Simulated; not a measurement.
# AlAu (Pm-3m): following an unstable mode, part 3 of 3

Wanted: the energy along a soft mode of AlAu (Pm-3m) and the structure at the end.

DFT LDA, scalar-relativistic, plane waves, norm-conserving pseudopotentials.

So far. Step 5 (Energy along the mode, all amplitudes (two of the runs …): The lowest of the steps tried is at 0.14 Å, 3.00 meV/atom below the parent; the bottom of the well need not coincide with a step. Step 7 (The new phase in its own primitive cell): The largest force component left is 0.059 meV/Å and the pressure is 0.000 GPa, within the tolerances set. The cell now holds 15.69 Å³/atom. The relaxed cell has a, b, c = 6.525, 6.883, 2.794 Å (conventional setting).

## Step 8: Modes of the new phase, k-mesh 8×8×14

A relaxed structure may still be a saddle point, so its zone-centre modes are computed. No field response is asked, since the mesh shows no gap.

Input file input.yaml:

```yaml
crystal:
  lattice:
    - [3.2623970809, -3.4417001362, 0.0]
    - [3.2623970809, 3.4417001362, 0.0]
    - [0.0, 0.0, 2.7938670778]
  atoms:
    - { symbol: Al, position: [0.7265118827, 0.2734881173, 0.0] }
    - { symbol: Al, position: [0.2734881173, 0.7265118827, 0.0] }
    - { symbol: Au, position: [0.2281533371, 0.2281533371, 0.5] }
    - { symbol: Au, position: [0.7718466629, 0.7718466629, 0.5] }
kpoints:
  mp_grid: { grid: [8, 8, 14] }
hamiltonian:
  xc: lda
  pseudopotentials: { kind: nc }
scf:
  occupations: { method: methfessel_paxton, width: 0.15 }
output:
  eigenvalues: true
phonons:
  method: dfpt
```

Run with:

```bash
$ dft run input.yaml --threads 4 --pin off --max-ram 7168MiB --backend cpu --events-out ev --progress --plain --runs-dir out
```

Log:

```text
zone centre: on kpoints.mp_grid the ground state, and the responses unless they are solved on pairs of k-points, stand on 272 of the mesh's 896 k-points, reduced under 2 symmetry operations, with k and −k counted as one. Each operation leaves every solved displacement unchanged or reverses it
[...]
Crystal: 4 atoms, lattice volume = 62.740 Å³
Basis set: ecut = 1034.032677 eV, 4757 PW (Γ), exchange–correlation on 100×100×60 points (8 copies of the dense FFT grid, shifted against one another)
Bands: 27, of which v1, the nominal top of the filled ones, is band 22 counted from 1 (21 counted from 0)
Symmetry: 8 space group operations
k-points: 272 of 896 (irreducible under 2 space group operations, time reversal used)
[...]
SCF iter   1: F=—  HF=-8163.255842 eV  |F-HF|=—  |Δ(HF+E_count)|=         —  Δρ=1.21e-1  dr2=1.21e1  ethr=3.10e-3  ⟨swp⟩=7.7  Hψ=37031  notcnv=0
[...]
SCF iter  11: F=-8160.219660 eV  HF=-8160.219660 eV  |F-HF|=1.82e-12  |Δ(HF+E_count)|=  1.09e-11  S|Δr|=    0.00e0  Δρ=5.49e-8  dr2=1.36e-12  ethr=1.00e-12  ⟨swp⟩=14.7  Hψ=51195  notcnv=0
SCF 1 converged in 11 iterations: F = -8160.219660 eV  dr2 = 1.36e-12
DFPT response loops at Γ: preconditioner auto → Kerker (q_TF=auto, 2.572 Å⁻¹) (partly filled bands, converged f_vac=0.001); β = 1.00, the filter's whole step (`scf.mixing.beta` (0.50) is not read by the response loops under this deck's `scf.mixing.preconditioner`; to damp them name `kerker` or `kerker_dos`, under which they read `scf.mixing.beta`, and type it under 1.00, their step now; both keys bind the ground state too); Broyden in place of MSR1
SCF converged after 11 iterations
[...]
Free energy (F): -8160.219660 eV
[...]
Internal energy: -8160.220136 eV  (E = F + TS)
E sigma→0 (E₀):  -8160.219779 eV
Entropy (-TS):   0.000476 eV (0.119 meV/atom)
Fermi energy:    16.279710 eV
[...]
--- Band table (eV; the first three rows and the last of 272) ---
  k-point 0: bands = [... 18 lower, 11.8592, 11.9340, 12.2088, 13.5701, 16.0900, 16.9387, 18.5774, 20.8890, ... 1 higher]
  k-point 1: bands = [... 18 lower, 11.7757, 12.4643, 12.6571, 13.6286, 16.1038, 17.1486, 18.7440, 20.9447, ... 1 higher]
  k-point 2: bands = [... 18 lower, 11.7706, 13.2601, 13.4087, 13.7868, 16.1398, 17.7112, 19.2081, 19.9400, ... 1 higher]
  k-point 271: bands = [... 18 lower, 12.5194, 12.9394, 13.1229, 13.5561, 16.2629, 16.5611, 17.4364, 17.5923, ... 1 higher]
--- Phonons (Γ-DFPT): 6 representative perturbations + reference, on 272 of 896 k-points (Σ response iterations 21) ---
  k mesh reduced under 2 symmetry operations, with k and −k counted as one. Each operation leaves every solved displacement unchanged or reverses it
  ASR residual: 1.366e-4 → 0.000e0 eV/Å²; symmetrization residual: 1.187e-5 eV/Å²
  ASR residual per site (eV/Å²): 1.48e-5 1.48e-5 1.37e-4 1.37e-4
  Γ frequencies (cm⁻¹): 0.00 0.00 0.00 30.04 37.52 71.34 120.14 141.15 170.14 179.32 223.58 236.07
  non-analytic LO–TO correction: not included (Born effective charges unavailable; polar crystals: no LO–TO splitting at Γ)
```

It took 4.8 min on 4 threads of Arm Neoverse V1, shared host; peak memory 4.3 GiB.

Numbers from this step:

```
sum-rule residual before enforcement                    : 1.37e-4 eV/Å²
point group                                             : mmm
highest optical mode at the zone centre (no LO-TO term) : 236.1 cm⁻¹
lowest optical zone-centre mode                         : 30.04 cm⁻¹
```

Patterns of degenerate modes are one choice out of their space. The modes at Γ (shares of kinetic energy by element, %):

```csv
mode,frequency (cm⁻¹),symmetry,Al %,Au %
1,0.0,acoustic,12,88
2,0.0,acoustic,12,88
3,0.0,acoustic,12,88
4,30.0,B2g,0,100
5,37.5,B1g,11,89
6,71.3,Ag,11,89
7,120.1,B1u,88,12
8,141.2,B3g,100,0
9,170.1,B3u,88,12
10,179.3,B2u,88,12
11,223.6,B1g,89,11
12,236.1,Ag,89,11
```

Displacements in mode 4 (30.0 cm⁻¹), the largest set to 1:
```
Al1  0.00  0.00  0.00
Al2  0.00  0.00  0.00
Au3  0.00  0.00  1.00
Au4  0.00  0.00 -1.00
```

Displacements in mode 6 (71.3 cm⁻¹), the largest set to 1:
```
Al1  0.00 -0.93  0.00
Al2  0.00  0.93  0.00
Au3  1.00  0.00  0.00
Au4 -1.00  0.00  0.00
```

Before it was imposed, the acoustic sum rule was missed by 1.4e-4 eV/Å². Small misses are needed for a sound result but don't prove that mesh and cutoff are converged. The lowest optical mode is real, 30.0 cm⁻¹.

## Step 9: Summary of results

| Item | Value |
| --- | --- |
| unstable mode of the parent | q = (0, -0.5, -0.5), 47i cm⁻¹ |
| depth at the lowest point sampled | 3.00 meV/atom |
| largest atomic shift at that point | 0.14 Å |
| space group reached (within 0.01 Å) | Cmmm |
| energy gained over the parent (first relaxation, on the mesh of the frozen mode) | 18.7 meV/atom |
| volume per atom, phase reached | 15.7 Å³ |
| lowest optical zone-centre mode, phase reached | 30.0 cm⁻¹ |
| highest optical mode at the zone centre (no LO-TO term), phase reached | 236 cm⁻¹ |

What this shows: Along this mode the structure falls into Cmmm, 18.7 meV/atom below the parent. At the parent's cell the well is 3.001 meV/atom deep on the steps tried, with its lowest point at a shift of 0.14 Å. Relaxing atoms and cell changes the gain by +15.69 meV/atom against the lowest step (energies at zero smearing). Most of the total comes from this relaxation. The new phase has no imaginary mode at the zone centre of its cell; other wavevectors were not checked. Of the 3 patterns followed to their end from this parent, this one ends 10.6 meV/atom above the lowest, P4/nmm. Each path keeps the symmetry of its pattern, so a lower phase may lie along a pattern not tried. With no gap, or one that is small against the smearing, the frequencies hang on the k mesh and the smearing, most of all near Kohn anomalies. Spin-orbit coupling is left out, which can matter for the heavy elements here. A phonon run warned that its eigensolver left some bands unconverged in a pass.

[Logs are printed without paths, hosts, clocks, repeated set-up lines and the standing remarks that a program may print on its own settings, such as how far it seeks lower states.]

[Hosts, paths, dates, database ids (printed as entryN), source tags and the programs' standing remarks are cut or masked in the printed files.]
